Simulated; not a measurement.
# Ga2SeS (model structure): second-harmonic generation and kin

How strongly does Ga2SeS (model structure) double the frequency of light? The structure is a model built here, which may or may not match a known phase.

Program: an electronic-structure code. Level of theory: DFT, PBE, plane-wave PAW, default files, scalar-relativistic, independent-particle optical response without local fields. Results are calculated unless marked as measured.

This is a report of a sequence of runs, with most program output left out.

### 1. Set-up

The cell holds 4 atoms: 1 Se, 2 Ga and 1 S. Cell: a = 3.711 Å, b = 3.711 Å, c = 33.206 Å, α = 90.0°, β = 90.0°, γ = 60.0°. The S of the upper face replaced by Se in a single layer of GaS. Vacuum lies along c. The height across the vacuum is the one that the program set for its solve, not the one typed.

As a file:

```cif
data_structure
_symmetry_space_group_name_H-M 'P 1'
_symmetry_Int_Tables_number 1
_cell_length_a 3.7108
_cell_length_b 3.7108
_cell_length_c 33.2064
_cell_angle_alpha 90.000
_cell_angle_beta 90.000
_cell_angle_gamma 60.000
_cell_volume 395.99
loop_
_atom_site_label
_atom_site_type_symbol
_atom_site_fract_x
_atom_site_fract_y
_atom_site_fract_z
_atom_site_occupancy
Se1 Se 0.00000 0.00000 0.38051 1
Ga2 Ga 0.66667 0.66667 0.34747 1
Ga3 Ga 0.66667 0.66667 0.27192 1
S4 S 0.33333 0.33333 0.23887 1
```

### 2. Relaxation

Spectra hang on bond lengths, so the cell is first brought to its minimum.

This step: DFT, PBE, plane-wave PAW, default files, scalar-relativistic, relaxation.

Input file input.yaml:

```yaml
crystal:
  lattice:
    - [3.71080564, 0.0, 0.0]
    - [1.85540283, 3.21365195, 0.0]
    - [0.0, 0.0, 20.56739631]
  atoms:
    - { symbol: Se, position: [0.0, 0.0, 0.61433657] }
    - { symbol: Ga, position: [0.66666667, 0.66666667, 0.56098839] }
    - { symbol: Ga, position: [0.66666667, 0.66666667, 0.43901161] }
    - { symbol: S, position: [0.33333333, 0.33333333, 0.38566343] }
  periodic: [true, true, false]
kpoints:
  mp_grid: { grid: [8, 8, 1] }
scf:
  occupations: { method: fermi_dirac, width: 0.05 }
hamiltonian:
  xc: pbe
  pseudopotentials: { kind: paw }
output:
  forces: true
  stress: true
relax:
  f_tol: 0.02
  max_steps: 50
  cell: {}
```

Command:

```
$ dft run input.yaml --threads 4 --pin off --max-ram 8192MiB --backend cpu --events-out ev --progress --plain --runs-dir out
```

Run time: 11 s. Hardware: 4 threads of Intel Xeon Platinum 8559C (Emerald Rapids), shared host; peak memory 0.75 GiB; 42 s of CPU time.

With the open boundary the program solves in a cell lengthened to 33.2 Å along the normal; volumes below are of that cell.

Relaxation path:

| step | energy less that of the first step (eV) | largest force component (eV/Å) | volume (Å³) |
| --- | --- | --- | --- |
| 1 | 0.0000 | 1.2540 | 395.99 |
| 2 | -0.0782 | 0.0853 | 398.22 |
| 3 | -0.0793 | 0.0287 | 400.37 |
| 4 | -0.0794 | 0.0061 | 400.94 |
| 5* | -0.0796 | 0.0060 | 400.94 |

Relaxation steps marked * repeat the geometry before them on a plane-wave basis chosen anew for their cell, so energy and pressure can jump there.

Forces are held to the 6 operations that the run works with; a distortion that breaks them can't arise in this run.

| cell as run | before | after | change |
| --- | --- | --- | --- |
| a (Å) | 3.711 | 3.734 | +0.6 % |
| b (Å) | 3.711 | 3.734 | +0.6 % |

The atoms that moved most (Å, along periodic axes as changes of fractional coordinates times the final cell, across vacuum about the mean position):

| atom | dx | dy | dz | length |
| --- | --- | --- | --- | --- |
| Ga2 | 0.000 | 0.000 | -0.066 | 0.066 |
| S4 | 0.000 | 0.000 | 0.044 | 0.044 |
| Se1 | 0.000 | 0.000 | 0.042 | 0.042 |
| Ga3 | 0.000 | 0.000 | -0.020 | 0.020 |

The relaxed structure:

```xyz
4
Lattice="3.7339 0.0000 0.0000 1.8670 3.2337 0.0000 0.0000 0.0000 33.2064" Properties=species:S:1:pos:R:3
Se    0.0000    0.0000   12.6778
Ga    3.7339    2.1558   11.4721
Ga    3.7339    2.1558    9.0091
S     1.8670    1.0779    7.9758
```

The relaxation ends with a largest force component of 0.0060 eV/Å.

### 3. Ground state and bands

First the ground state: is it a metal or has it a gap?

This step: DFT, PBE, plane-wave PAW, default files, scalar-relativistic, ground state.

Input file input.yaml:

```yaml
crystal:
  lattice:
    - [3.7339274017, -5.8e-09, 0.0]
    - [1.8669637059, 3.2336759828, 0.0]
    - [0.0, 0.0, 33.2064221917]
  atoms:
    - { symbol: Se, position: [0.0, 0.0, 0.3817863177] }
    - { symbol: Ga, position: [0.6666666667, 0.6666666667, 0.34547966] }
    - { symbol: Ga, position: [0.6666666667, 0.6666666667, 0.2713048544] }
    - { symbol: S, position: [0.3333333333, 0.3333333333, 0.2401893205] }
  periodic: [true, true, false]
kpoints:
  mp_grid: { grid: [8, 8, 1] }
  band_path:
    path:
      - [0.0, 0.0, 0.0]
      - [0.0, -0.5, 0.0]
      - [0.33333333, -0.33333333, 0.0]
      - [0.0, 0.0, 0.0]
    npoints: 20
scf:
  occupations: { method: fermi_dirac, width: 0.05 }
  n_extra_bands: 8
hamiltonian:
  xc: pbe
  pseudopotentials: { kind: paw }
output:
  forces: true
  stress: true
  populations: true
  write_bands: true
```

Wall time 9 s (4 threads); peak memory 1 GiB; 34 s of CPU time.

Numbers from this step:

* free energy: -13939.6218 eV
* Fermi energy: -4.980 eV
* gap by band count: 1.886 eV
* electrons: 48
* symmetry operations: 6
* gap on the k-mesh: 1.886 eV
* gap on the path: 1.879 eV
* least direct gap on the path: 1.986 eV

There is a gap, 1.88 eV on the path. The cell is left with forces up to 0.01 eV/Å after its relaxation.

### 4. Spectrum

The spectrum is a sum over vertical transitions between filled and empty bands at the fixed density, so many empty bands are needed.

This step: DFT, PBE, plane-wave PAW, default files, scalar-relativistic, independent-particle optical response without local fields.

input.yaml, the sections that differ from step 3:

```yaml
kpoints:
  mp_grid: { grid: [8, 8, 1] }
scf:
  occupations: { method: fixed }
output:
  optics:
    e_range: [0, 20]
    de: 0.05
    sigma: 0.15
    nscf_kmesh: { grid: [15, 15, 1] }
    bands: { spectra_wanted_up_to: 20 }
# crystal, hamiltonian: as in step 3
```

It took 89 s on 4 threads; peak memory 1.8 GiB; 5.5 min of CPU time.

This step gave:

| Property | Result |
| --- | --- |
| static polarisability along x | 4.442 Å |
| onset (0.5 % absorbance, or the direct gap if higher) | 2.186 eV |
| strongest absorbance peak | 5.039 eV |
| peak absorbance | 30.37 % |
| least direct gap on the mesh | 1.986 eV |
| bands summed | 137 |
| spectra valid up to | 27.73 eV |
| program's estimate of the k-sum error in Im epsilon | 0.09 % |
| electrons in the f-sum | 19.90 |

Table of absorbance of the free sheet, E ∥ x or y by photon energy; read off at these points:

photon energy (eV), absorbance of the free sheet, E ∥ x or y (%) and a bar:
```
      1.5        0.0 
      2.0        0.0 
      2.5        1.1 #
      3.0        3.3 ###
      3.5        6.4 ######
      4.0       15.7 ################
      4.5       18.6 ##################
      5.0       30.2 ##############################
      5.5       23.1 #######################
      6.0       20.7 #####################
      6.5       12.9 #############
      7.0       10.9 ###########
      7.5       11.8 ############
      8.0        7.8 ########
      8.5        9.0 #########
      9.0        8.9 #########
      9.5       10.1 ##########
     10.0        8.1 ########
     10.5        7.0 #######
     11.0        5.3 #####
     11.5        4.4 ####
     12.0        3.5 ####
     12.5        3.2 ###
     13.0        2.7 ###
     13.5        2.8 ###
     14.0        2.5 ###
     14.5        2.6 ###
     15.0        2.6 ###
     15.5        2.4 ##
     16.0        2.2 ##
     16.5        2.1 ##
     17.0        2.3 ##
     17.5        2.3 ##
     18.0        2.1 ##
     18.5        1.9 ##
     19.0        1.7 ##
     19.5        2.0 ##
     20.0        1.7 ##
```

The most distinct maxima of the absorbance of the free sheet, E ∥ x or y lie at 3.95 and 5.05 eV, the highest at 5.05 eV. 

### 5. Second-order susceptibility

The static χ(2) follows from first-order wave functions by the 2n+1 theorem, local fields included.

This step: DFT, PBE, plane-wave PAW, default files, scalar-relativistic, static second-order response by perturbation theory.

input.yaml: that of step 4 with these lines changed.

```diff
@@ -18,8 +18,3 @@
   pseudopotentials: { kind: paw }
-output:
-  optics:
-    e_range: [0, 20]
-    de: 0.05
-    sigma: 0.15
-    nscf_kmesh: { grid: [15, 15, 1] }
-    bands: { spectra_wanted_up_to: 20 }
+dielectric:
+  raman: true
```

Run time: 15 min. Hardware: 4 threads; peak memory 3.9 GiB.

Read-outs, printed or worked out from the files:

```
largest chi(2) component at low energy : 9.862 nm pm/V
```

Static second-order susceptibility; symmetry ties some of these components together, cell value times cell height. Chi2, by row:

| component | χ(2) (nm·pm/V) |
| --- | --- |
| xxy | 9.86 |
| yyy | -9.86 |
| zzz | -0.12 |

### 6. Summary of results

```yaml
gap_on_the_path: 1.88 eV
least_direct_gap_on_the_path: 1.99 eV
static_polarisability_along_x: 4.44 Å
onset_0p5_absorbance_or_the_direct_gap_if_higher: 2.19 eV
strongest_absorbance_peak: 5.04 eV
peak_absorbance: 30.4 %
largest_chi_2_component_at_low_energy_second_order_susceptibility: 9.86 nm pm/V
```

The largest component at low energy is 9.86 nm pm/V. In the base spectrum excitons and phonon-assisted transitions are missing, and so are local fields; PBE gaps are as a rule too small, which pulls the onset down and the polarisability up. In the base run ε includes the program's bounded estimate of what the bands above those summed add. In the base run the cell is 33.2 Å high, and the in-plane polarisability is (ε − 1) times that height over 4π; a run in another cell uses its own height.

[Logs are printed without paths, hosts, clocks, repeated set-up lines and the standing remarks that a program may print on its own settings, such as how far it seeks lower states.]

[Hosts, paths, dates, database ids (printed as entryN), source tags and the programs' standing remarks are cut or masked in the printed files.]
